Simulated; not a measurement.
**The self-interstitial C_i (4-fold void) in SiC (F-43m) at charge 0**

One charge state (0) of a self-interstitial in SiC (F-43m), run in a cell of 54 host atoms with 1 C put in.

Main program and level: unnamed code; plane-wave PAW DFT, r2SCAN; relaxation and single points of a defect supercell.

**1. Starting point**

The cell holds 55 atoms: 27 Si and 28 C. Its edges and angles: a = 9.242 Å, b = 9.242 Å, c = 9.242 Å, α = 60.0°, β = 60.0°, γ = 60.0°. It derives from SiC (space group F-43m). Nearest the centre at fractional (0.250, 0.917, 0.250): C55 at 0.00 Å, Si21 at 1.89 Å, Si3 at 1.89 Å, Si19 at 1.89 Å, Si33 at 1.89 Å, C4 at 2.18 Å, C20 at 2.18 Å, C2 at 2.18 Å.

The host's dielectric constants go in as inputs: 7.01 for the electrons alone, 10.34 with the ions, computed on the host (DFPT, PBEsol, on the LDA cell), and a cell off the functional's own equilibrium shifts the ionic part.

The cell's shortest repeat is 9.2 Å.

**2. Geometry, r2SCAN**

Each atom starts 0.05 Å or so off its site in a random direction: a symmetric start keeps its symmetry, and would miss off-centre moves and Jahn–Teller distortions. Forces are taken on a 2×2×2 shifted mesh.

The input, q0.relax/input.yaml:

```yaml
crystal:
  lattice:
    - [0.0, 6.53484224, 6.53484224]
    - [6.53484224, 0.0, 6.53484224]
    - [6.53484224, 6.53484224, 0.0]
  atoms:
    - { symbol: Si, position: [0.0, 0.0, 0.0] }
    - { symbol: C, position: [0.08333333, 0.08333333, 0.08333333] }
    - { symbol: Si, position: [0.0, 0.0, 0.33333333] }
    - { symbol: C, position: [0.08333333, 0.08333333, 0.41666667] }
    - { symbol: Si, position: [0.0, 0.0, 0.66666667] }
    - { symbol: C, position: [0.08333333, 0.08333333, 0.75] }
    - { symbol: Si, position: [0.0, 0.33333333, 0.0] }
    - { symbol: C, position: [0.08333333, 0.41666667, 0.08333333] }
    - { symbol: Si, position: [0.0, 0.33333333, 0.33333333] }
    - { symbol: C, position: [0.08333333, 0.41666667, 0.41666667] }
    - { symbol: Si, position: [0.0, 0.33333333, 0.66666667] }
    - { symbol: C, position: [0.08333333, 0.41666667, 0.75] }
    - { symbol: Si, position: [0.0, 0.66666667, 0.0] }
    - { symbol: C, position: [0.08333333, 0.75, 0.08333333] }
    - { symbol: Si, position: [0.0, 0.66666667, 0.33333333] }
    - { symbol: C, position: [0.08333333, 0.75, 0.41666667] }
    - { symbol: Si, position: [0.0, 0.66666667, 0.66666667] }
    - { symbol: C, position: [0.08333333, 0.75, 0.75] }
    - { symbol: Si, position: [0.33333333, 0.0, 0.0] }
    - { symbol: C, position: [0.41666667, 0.08333333, 0.08333333] }
    - { symbol: Si, position: [0.33333333, 0.0, 0.33333333] }
    - { symbol: C, position: [0.41666667, 0.08333333, 0.41666667] }
    - { symbol: Si, position: [0.33333333, 0.0, 0.66666667] }
    - { symbol: C, position: [0.41666667, 0.08333333, 0.75] }
    - { symbol: Si, position: [0.33333333, 0.33333333, 0.0] }
    - { symbol: C, position: [0.41666667, 0.41666667, 0.08333333] }
    - { symbol: Si, position: [0.33333333, 0.33333333, 0.33333333] }
    - { symbol: C, position: [0.41666667, 0.41666667, 0.41666667] }
    - { symbol: Si, position: [0.33333333, 0.33333333, 0.66666667] }
    - { symbol: C, position: [0.41666667, 0.41666667, 0.75] }
    - { symbol: Si, position: [0.33333333, 0.66666667, 0.0] }
    - { symbol: C, position: [0.41666667, 0.75, 0.08333333] }
    - { symbol: Si, position: [0.33333333, 0.66666667, 0.33333333] }
    - { symbol: C, position: [0.41666667, 0.75, 0.41666667] }
    - { symbol: Si, position: [0.33333333, 0.66666667, 0.66666667] }
    - { symbol: C, position: [0.41666667, 0.75, 0.75] }
    - { symbol: Si, position: [0.66666667, 0.0, 0.0] }
    - { symbol: C, position: [0.75, 0.08333333, 0.08333333] }
    - { symbol: Si, position: [0.66666667, 0.0, 0.33333333] }
    - { symbol: C, position: [0.75, 0.08333333, 0.41666667] }
    - { symbol: Si, position: [0.66666667, 0.0, 0.66666667] }
    - { symbol: C, position: [0.75, 0.08333333, 0.75] }
    - { symbol: Si, position: [0.66666667, 0.33333333, 0.0] }
    - { symbol: C, position: [0.75, 0.41666667, 0.08333333] }
    - { symbol: Si, position: [0.66666667, 0.33333333, 0.33333333] }
    - { symbol: C, position: [0.75, 0.41666667, 0.41666667] }
    - { symbol: Si, position: [0.66666667, 0.33333333, 0.66666667] }
    - { symbol: C, position: [0.75, 0.41666667, 0.75] }
    - { symbol: Si, position: [0.66666667, 0.66666667, 0.0] }
    - { symbol: C, position: [0.75, 0.75, 0.08333333] }
    - { symbol: Si, position: [0.66666667, 0.66666667, 0.33333333] }
    - { symbol: C, position: [0.75, 0.75, 0.41666667] }
    - { symbol: Si, position: [0.66666667, 0.66666667, 0.66666667] }
    - { symbol: C, position: [0.75, 0.75, 0.75] }
    - { symbol: C, position: [0.25, 0.916667, 0.25] }
  host:
    repeats: [3, 3, 3]
    atoms:
      - { symbol: Si, position: [0.0, 0.0, 0.0] }
      - { symbol: C, position: [0.25, 0.25, 0.25] }
basis:
  ecutwfc: 500
  xc_grid: 2
hamiltonian:
  xc: r2scan
kpoints:
  mp_grid: { grid: [2, 2, 2], shift: [0.5, 0.5, 0.5] }
scf:
  occupations: { method: fixed }
  max_iter: 80
output:
  forces: true
  charged_corrections:
    epsilon: 7.01
    static_epsilon: 10.34
    defect_position: [0.25, 0.916667, 0.25]
relax:
  f_tol: 0.02
  max_steps: 80
  random_displacement: { amplitude: 0.05, seed: 3597 }
checkpoint:
  write: "../q0.relax.run"
  compress: false
  write_wavefunctions: true
  write_every: 100000
```

Run with:

```
dft run input.yaml --threads 4 --pin off --max-ram 7536MiB --backend cpu --events-out ev --progress --plain --runs-dir out
```

Numbers of over 12 decimals in the logs are rounded to 6 here.

The log of the run:

```text
[... repeated set-up lines and file paths are left out, and long positions are rounded to six places ...]
Engine: dft, aarch64-unknown-linux-gnu
Pseudopotentials: kind: paw
Pseudopotential: Si, paw, valence charge 4, recommended cutoff 500 eV (meta_gga), Si.paw
Pseudopotential: C, paw, valence charge 4, recommended cutoff 500 eV (meta_gga), C.paw
Functional definition: r2SCAN
  parameter k0 = 0.174
  parameter k1 = 0.065
  parameter a1 = 4.9479
  exchange = r2scan_x(k0 = k0, k1 = k1, a1 = a1)
  correlation = r2scan_c
Crystal: 55 atoms, lattice volume = 558.130 Å³
Basis set: ecut = 500 eV, 14163 PW (Γ), exchange–correlation on 144×144×144 points (8 copies of the dense FFT grid, shifted against one another)
Bands: 165, of which v1, the nominal top of the filled ones, is band 110 counted from 1 (109 counted from 0)
Symmetry: 1 space group operations
k-points: 4 of 8 (time reversal used)
Non-local potential: Si, projectors of the file, l = 0: 2, l = 1: 2, l = 2: 2
Non-local potential: C, projectors of the file, l = 0: 2, l = 1: 2, l = 2: 1
PAW form: soft (Blöchl's): semilocal exchange-correlation on the pseudo side does not see the compensation charge
PAW frozen core: Si, regenerated for the run's functional (the file was generated under x = pbe(κ = 0.804, μ = 0.219515), c = pbe(β = 0.066725))
PAW frozen core: C, regenerated for the run's functional (the file was generated under x = pbe(κ = 0.804, μ = 0.219515), c = pbe(β = 0.066725))
PAW one-centre angular grid: Si, 302 points (default); XC on 160 Gauss nodes
PAW one-centre angular grid: C, 302 points (default); XC on 239 of its mesh's 2573 points in the sphere
Initial density: superposition of atomic densities (neutral atoms: chi_scale 0, normalization atom), corrected by the library's trained network
Initial wavefunctions: pseudopotential atomic-orbital guess
Functional: x = r2scan, c = r2scan; τ floored in thin density (d = 2e-4 eV/Å³)
SCF iter   1: F=—  HF=-24303.820371 eV  |F-HF|=—  |Δ(HF+E_count)|=         —  Δρ=7.14e-3  dr2=3.30e-1  dr2_τ=5.31e0  ethr=1.77e-3  ⟨swp⟩=5.0  Hψ=2338  notcnv=0  defer=212
preconditioner: auto → Resta (q_TF=auto, 2.336 Å⁻¹)  ε∞=4.3  [insulator: Δε(μ)=0.040 eV  Ē_g=12.773 eV  n_scr=112 (ndim 8)  ℏωp=23.3 eV  f_vac=0.000  ε∞_Penn≈4.3]
SCF iter   2: F=—  HF=-24305.027501 eV  |F-HF|=—  |Δ(HF+E_count)|=    1.21e0  Δρ=4.80e-3  dr2=9.14e-2  dr2_τ=4.04e-3  ethr=1.50e-4  ⟨swp⟩=3.0  Hψ=1148  notcnv=0  defer=212
SCF iter   3: F=—  HF=-24305.019463 eV  |F-HF|=—  |Δ(HF+E_count)|=   8.04e-3  Δρ=1.84e-3  dr2=1.62e-2  dr2_τ=1.39e-3  ethr=4.15e-5  ⟨swp⟩=3.0  Hψ=916  notcnv=0  defer=212
SCF iter   4: F=—  HF=-24305.018042 eV  |F-HF|=—  |Δ(HF+E_count)|=   1.42e-3  Δρ=5.59e-4  dr2=2.43e-3  dr2_τ=2.02e-4  ethr=7.37e-6  ⟨swp⟩=3.0  Hψ=758  notcnv=0  defer=212
SCF iter   5: F=—  HF=-24305.017617 eV  |F-HF|=—  |Δ(HF+E_count)|=   4.24e-4  Δρ=2.24e-4  dr2=3.87e-4  dr2_τ=3.67e-5  ethr=1.10e-6  ⟨swp⟩=2.8  Hψ=1054  notcnv=0  defer=212
SCF iter   6: F=—  HF=-24305.017596 eV  |F-HF|=—  |Δ(HF+E_count)|=   2.09e-5  Δρ=6.29e-5  dr2=2.42e-5  dr2_τ=1.92e-6  ethr=1.76e-7  ⟨swp⟩=2.8  Hψ=835  notcnv=0  defer=211
SCF iter   7: F=-24305.017603 eV  HF=-24305.017603 eV  |F-HF|=6.18e-7  |Δ(HF+E_count)|=   6.27e-6  Δρ=2.27e-5  dr2=3.00e-6  dr2_τ=2.65e-7  ethr=4.55e-9  ⟨swp⟩=4.0  Hψ=1871  notcnv=0
SCF 1 converged in 7 iterations: F = -24305.017603 eV  dr2 = 3.00e-6
  greatest PAW one-centre occupation: 0.785 electrons in one spin orbital (limit 2), on the C atom at site 54 (counted from 0), in its partial waves of l = 0
relax step   1: F+E_penalty+E_count = -24305.01760313 eV  Δ(F+E_penalty+E_count) = +0.000e0 eV  max|allowed force component| = 2.875e0 eV/Å  Δτ_max = 0.0000 Å  (7 SCF iters, dr2 threshold 1.00e-5 eV, accepted)
[... the SCF cycles and remarks between the steps are left out from here to the last step ...]
relax step   2: F+E_penalty+E_count = -24306.76960000 eV  Δ(F+E_penalty+E_count) = -1.752e0 eV  max|allowed force component| = 2.190e0 eV/Å  Δτ_max = 0.0892 Å  (6 SCF iters, dr2 threshold 1.00e-4 eV, accepted)
relax step   3: F+E_penalty+E_count = -24307.23316053 eV  Δ(F+E_penalty+E_count) = -4.636e-1 eV  max|allowed force component| = 1.557e0 eV/Å  Δτ_max = 0.2000 Å  (7 SCF iters, dr2 threshold 1.00e-4 eV, accepted)
relax step   4: F+E_penalty+E_count = -24307.92597299 eV  Δ(F+E_penalty+E_count) = -6.928e-1 eV  max|allowed force component| = 1.153e0 eV/Å  Δτ_max = 0.1033 Å  (6 SCF iters, dr2 threshold 1.00e-4 eV, accepted)
relax step   5: F+E_penalty+E_count = -24307.87250583 eV  Δ(F+E_penalty+E_count) = +5.347e-2 eV  max|allowed force component| = 1.607e0 eV/Å  Δτ_max = 0.2000 Å  (6 SCF iters, dr2 threshold 1.00e-4 eV, rejected (line search))
relax step   6: F+E_penalty+E_count = -24308.25581008 eV  Δ(F+E_penalty+E_count) = -3.298e-1 eV  max|allowed force component| = 4.515e-1 eV/Å  Δτ_max = 0.0979 Å  (7 SCF iters, accepted)
relax step   7: F+E_penalty+E_count = -24308.27273447 eV  Δ(F+E_penalty+E_count) = -1.692e-2 eV  max|allowed force component| = 6.583e-1 eV/Å  Δτ_max = 0.0188 Å  (4 SCF iters, dr2 threshold 3.13e-5 eV, accepted)
relax step   8: F+E_penalty+E_count = -24308.41061638 eV  Δ(F+E_penalty+E_count) = -1.379e-1 eV  max|allowed force component| = 1.856e0 eV/Å  Δτ_max = 0.1463 Å  (5 SCF iters, dr2 threshold 6.65e-5 eV, accepted)
relax step   9: F+E_penalty+E_count = -24308.64762652 eV  Δ(F+E_penalty+E_count) = -2.370e-1 eV  max|allowed force component| = 1.164e0 eV/Å  Δτ_max = 0.1796 Å  (5 SCF iters, dr2 threshold 1.00e-4 eV, accepted)
relax step  10: F+E_penalty+E_count = -24308.88538636 eV  Δ(F+E_penalty+E_count) = -2.378e-1 eV  max|allowed force component| = 2.948e0 eV/Å  Δτ_max = 0.1611 Å  (5 SCF iters, dr2 threshold 1.00e-4 eV, accepted)
relax step  11: F+E_penalty+E_count = -24309.34140074 eV  Δ(F+E_penalty+E_count) = -4.560e-1 eV  max|allowed force component| = 1.588e0 eV/Å  Δτ_max = 0.2000 Å  (6 SCF iters, dr2 threshold 1.00e-4 eV, accepted)
relax step  12: F+E_penalty+E_count = -24309.65960829 eV  Δ(F+E_penalty+E_count) = -3.182e-1 eV  max|allowed force component| = 1.453e0 eV/Å  Δτ_max = 0.2000 Å  (6 SCF iters, dr2 threshold 1.00e-4 eV, accepted)
relax step  13: F+E_penalty+E_count = -24309.74525352 eV  Δ(F+E_penalty+E_count) = -8.565e-2 eV  max|allowed force component| = 1.156e0 eV/Å  Δτ_max = 0.1946 Å  (6 SCF iters, dr2 threshold 1.00e-4 eV, accepted)
relax step  14: F+E_penalty+E_count = -24309.86393532 eV  Δ(F+E_penalty+E_count) = -1.187e-1 eV  max|allowed force component| = 6.601e-1 eV/Å  Δτ_max = 0.2000 Å  (6 SCF iters, dr2 threshold 1.00e-4 eV, accepted)
[...]
relax step  17: F+E_penalty+E_count = -24309.97431874 eV  Δ(F+E_penalty+E_count) = -1.058e-2 eV  max|allowed force component| = 1.689e-1 eV/Å  Δτ_max = 0.0296 Å  (5 SCF iters, dr2 threshold 4.97e-6 eV, accepted)
relax step  18: F+E_penalty+E_count = -24309.98171406 eV  Δ(F+E_penalty+E_count) = -7.395e-3 eV  max|allowed force component| = 1.530e-1 eV/Å  Δτ_max = 0.0277 Å  (5 SCF iters, dr2 threshold 4.03e-6 eV, accepted)
relax step  19: F+E_penalty+E_count = -24310.00928565 eV  Δ(F+E_penalty+E_count) = -2.757e-2 eV  max|allowed force component| = 3.730e-1 eV/Å  Δτ_max = 0.0960 Å  (5 SCF iters, dr2 threshold 1.90e-5 eV, accepted)
relax step  20: F+E_penalty+E_count = -24310.00845262 eV  Δ(F+E_penalty+E_count) = +8.330e-4 eV  max|allowed force component| = 1.028e0 eV/Å  Δτ_max = 0.1949 Å  (6 SCF iters, dr2 threshold 1.00e-4 eV, rejected (line search))
relax step  21: F+E_penalty+E_count = -24310.11048149 eV  Δ(F+E_penalty+E_count) = -1.012e-1 eV  max|allowed force component| = 6.136e-1 eV/Å  Δτ_max = 0.0948 Å  (7 SCF iters, accepted)
relax step  22: F+E_penalty+E_count = -24310.25712182 eV  Δ(F+E_penalty+E_count) = -1.466e-1 eV  max|allowed force component| = 5.643e-1 eV/Å  Δτ_max = 0.0955 Å  (5 SCF iters, dr2 threshold 1.00e-4 eV, accepted)
relax step  23: F+E_penalty+E_count = -24310.36551572 eV  Δ(F+E_penalty+E_count) = -1.084e-1 eV  max|allowed force component| = 2.215e0 eV/Å  Δτ_max = 0.1500 Å  (5 SCF iters, dr2 threshold 1.00e-4 eV, accepted)
relax step  24: F+E_penalty+E_count = -24310.53753409 eV  Δ(F+E_penalty+E_count) = -1.720e-1 eV  max|allowed force component| = 9.948e-1 eV/Å  Δτ_max = 0.0875 Å  (5 SCF iters, dr2 threshold 1.00e-4 eV, accepted)
relax step  25: F+E_penalty+E_count = -24310.57022778 eV  Δ(F+E_penalty+E_count) = -3.269e-2 eV  max|allowed force component| = 7.309e-1 eV/Å  Δτ_max = 0.2000 Å  (6 SCF iters, dr2 threshold 1.00e-4 eV, accepted)
relax step  26: F+E_penalty+E_count = -24310.60683505 eV  Δ(F+E_penalty+E_count) = -3.661e-2 eV  max|allowed force component| = 2.428e-1 eV/Å  Δτ_max = 0.0949 Å  (5 SCF iters, dr2 threshold 1.00e-4 eV, accepted)
relax step  27: F+E_penalty+E_count = -24310.62298786 eV  Δ(F+E_penalty+E_count) = -1.615e-2 eV  max|allowed force component| = 5.397e-2 eV/Å  Δτ_max = 0.0152 Å  (5 SCF iters, dr2 threshold 6.50e-6 eV, accepted)
relax step  28: F+E_penalty+E_count = -24310.61981654 eV  Δ(F+E_penalty+E_count) = +3.171e-3 eV  max|allowed force component| = 1.827e-1 eV/Å  Δτ_max = 0.0197 Å  (6 SCF iters, rejected (line search))
SCF iter   1: F=—  HF=-24310.624705 eV  |F-HF|=—  |Δ(HF+E_count)|=         —  Δρ=1.43e-3  dr2=8.69e-3  dr2_τ=6.46e-3  ethr=4.83e-5  ⟨swp⟩=5.5  Hψ=1318  notcnv=0  defer=212
SCF iter   2: F=—  HF=-24310.623957 eV  |F-HF|=—  |Δ(HF+E_count)|=   7.48e-4  Δρ=7.17e-4  dr2=1.96e-3  dr2_τ=2.91e-5  ethr=3.95e-6  ⟨swp⟩=2.0  Hψ=1139  notcnv=0  defer=212
SCF iter   3: F=—  HF=-24310.623730 eV  |F-HF|=—  |Δ(HF+E_count)|=   2.27e-4  Δρ=1.05e-4  dr2=3.91e-5  dr2_τ=7.97e-6  ethr=8.93e-7  ⟨swp⟩=2.0  Hψ=912  notcnv=0  defer=212
SCF iter   4: F=—  HF=-24310.623499 eV  |F-HF|=—  |Δ(HF+E_count)|=   2.32e-4  Δρ=3.58e-5  dr2=4.54e-6  dr2_τ=4.04e-7  ethr=1.78e-8  ⟨swp⟩=2.0  Hψ=905  notcnv=0  defer=195
SCF iter   5: F=—  HF=-24310.623501 eV  |F-HF|=—  |Δ(HF+E_count)|=   2.28e-6  Δρ=7.20e-6  dr2=3.09e-7  dr2_τ=4.38e-8  ethr=2.06e-9  ⟨swp⟩=2.0  Hψ=905  notcnv=0  defer=195
SCF iter   6: F=-24310.623501 eV  HF=-24310.623501 eV  |F-HF|=4.33e-9  |Δ(HF+E_count)|=   5.70e-8  Δρ=1.90e-6  dr2=2.10e-8  dr2_τ=2.44e-9  ethr=4.55e-11  ⟨swp⟩=5.0  Hψ=2168  notcnv=0
SCF 29 converged in 6 iterations: F = -24310.623501 eV  dr2 = 2.10e-8
relax step  29: F+E_penalty+E_count = -24310.62350086 eV  Δ(F+E_penalty+E_count) = -5.130e-4 eV  max|allowed force component| = 1.612e-2 eV/Å  Δτ_max = 0.0052 Å  (6 SCF iters, accepted)
NSCF: frozen V_eff on 4 k-points
the band table was solved once a step of the walk had ended and its energy, with any forces and stress, was formed, with the checks that follow a solve (3769 applications of the Hamiltonian). They found nothing against the state; [...]
iter 1 solved again at ethr=9.57e-12 eV; its pass at ethr=3.10e-3 eV (dr2=2.10e-8 eV) is discarded
SCF iter   1: F=—  HF=-24310.623501 eV  |F-HF|=—  |Δ(HF+E_count)|=         —  Δρ=1.90e-6  dr2=2.10e-8  dr2_τ=2.44e-9  ethr=9.57e-12  ⟨swp⟩=1.0  Hψ=1836  notcnv=0
SCF iter   2: F=-24310.623501 eV  HF=-24310.623501 eV  |F-HF|=2.91e-9  |Δ(HF+E_count)|=   2.29e-9  Δρ=9.28e-7  dr2=2.89e-9  dr2_τ=3.57e-10  ethr=9.54e-12  ⟨swp⟩=4.0  Hψ=1574  notcnv=0
SCF 30 converged in 2 iterations: F = -24310.623501 eV  dr2 = 2.89e-9
NSCF: frozen V_eff on 4 k-points
the band table was solved once a step of the walk had ended and its energy, with any forces and stress, was formed, with the checks that follow a solve (2370 applications of the Hamiltonian). They found nothing against the state; [...]
SCF converged after 2 iterations
Free energy (F): -24310.623501 eV
Harris-Foulkes:  -24310.623501 eV  (|F-HF|=2.91e-9)
Internal energy: -24310.623501 eV  (E = F + TS)
E sigma→0 (E₀):  -24310.623501 eV
Fermi energy:    10.976102 eV
--- Per-component energies (eV) ---
  E_band       = 720.493051
  E_kinetic    = 3786.014238
  E_local      = -2927.356030  (includes V_loc(G=0)·N_el)
  E_nonlocal   = 1393.551926
  E_hartree    = 923.261943
  E_xc         = -2790.478678
  E_vxc        = -3278.138563  (∫ρ·V_xc dr)
  E_paw        = -16849.918493  (= ΣΔE_a)
  E_vpaw       = -254.716245  (= ΣTr[D̂ρ^β])
  E_aug_tail   = 0.000228  (compensation charges beyond the density's cutoff)
  E_vtau       = 154.613617  (kinetic-family band-sum trace: ∫τ·v_τ [+ j·A + Jᵃ·Aᵃ] dr)
  E_ewald      = -7842.941281
  E_core_change = -2.757355  (= ΣΔE_core)
  E_smearing   = -0.000000  (= −TS)
  E_closure    = -0.000000  (closes the sum)
  Σ components = -24310.623501   (vs F -24310.623501, Δ=0.00e0)
--- Forces (eV/Å), atoms counted from 1 ---
  atom   1  Si     0.00158149    -0.00953038     0.00228064
  atom   2  C     -0.00578997     0.01070832     0.00068519
  atom   3  Si    -0.00376464     0.00253100     0.00691481
  atom   4  C      0.00658922     0.00532974     0.00190093
  [... 11 atoms left out ...]
  atom  16  C     -0.00353590     0.00271850    -0.01198848
  [... 2 atoms left out ...]
  atom  19  Si     0.00082163    -0.00919777    -0.00357791
  atom  20  C      0.00053288     0.00390410    -0.01103606
  atom  21  Si     0.01235605     0.01203495    -0.00174531
  [... 11 atoms left out ...]
  atom  33  Si     0.00240683     0.00903269    -0.01288128
  atom  34  C     -0.00748406    -0.00542331     0.00452841
  [... 20 atoms left out ...]
  atom  55  C      0.00558704    -0.00366114    -0.00108602
  max |Σ_I F_I| component: 4.36e-3 eV/Å
--- Band table (eV) ---
  k-point 0: bands = ["-7.3151", "-6.2596", "-5.4351", "-4.9381", [... 157 left out ...] "18.3633", "18.3991", "18.5770", "18.6373"]
  k-point 1: bands = ["-7.2422", "-6.1656", "-5.7198", "-5.3866", [... 157 left out ...] "18.1623", "18.2456", "18.3229", "18.3863"]
  [... further k-points left out ...]
--- Relaxed structure (29 steps of the walk, 26 accepted, 0 SCFs on fresh bases) ---
  F+E_penalty+E_count = -24310.62350086 eV   max|allowed force component| = 1.612e-2 eV/Å
  atoms:
    - { symbol: Si, position: [-0.001529, 0.000934, -0.008009] }
    - { symbol: C, position: [0.103304, 0.104986, 0.022179] }
    - { symbol: Si, position: [-0.017803, -0.021338, 0.393968] }
    - { symbol: C, position: [0.082701, 0.083826, 0.432062] }
    [... 11 atoms left out ...]
    - { symbol: C, position: [0.082768, 0.735121, 0.432472] }
    [... 2 atoms left out ...]
    - { symbol: Si, position: [0.345956, -0.003923, -0.003878] }
    - { symbol: C, position: [0.422351, 0.085083, 0.081439] }
    - { symbol: Si, position: [0.333621, -0.000363, 0.332768] }
    [... 11 atoms left out ...]
    - { symbol: Si, position: [0.333611, 0.668013, 0.332813] }
    - { symbol: C, position: [0.416482, 0.750204, 0.417278] }
    [... 20 atoms left out ...]
    - { symbol: C, position: [0.127841, 1.011435, 0.182572] }
```

Wall time 9.5 min (4 threads of Arm Neoverse V1, shared host); peak memory 2.8 GiB; 37 min of CPU time.

(Part 1 of 2 ends here.)

[Logs are printed without paths, hosts, clocks, repeated set-up lines and the standing remarks that a program may print on its own settings, such as how far it seeks lower states.]

[Hosts, paths, dates, database ids (printed as entryN), source tags and the programs' standing remarks are cut or masked in the printed files.]

[A defect's name tells the site on which it was built; relaxed atoms can leave that site.]

[For some hosts the program warned that the k-mesh of the response run may be too coarse for force constants and the static dielectric constant; such warnings are not shown here.]
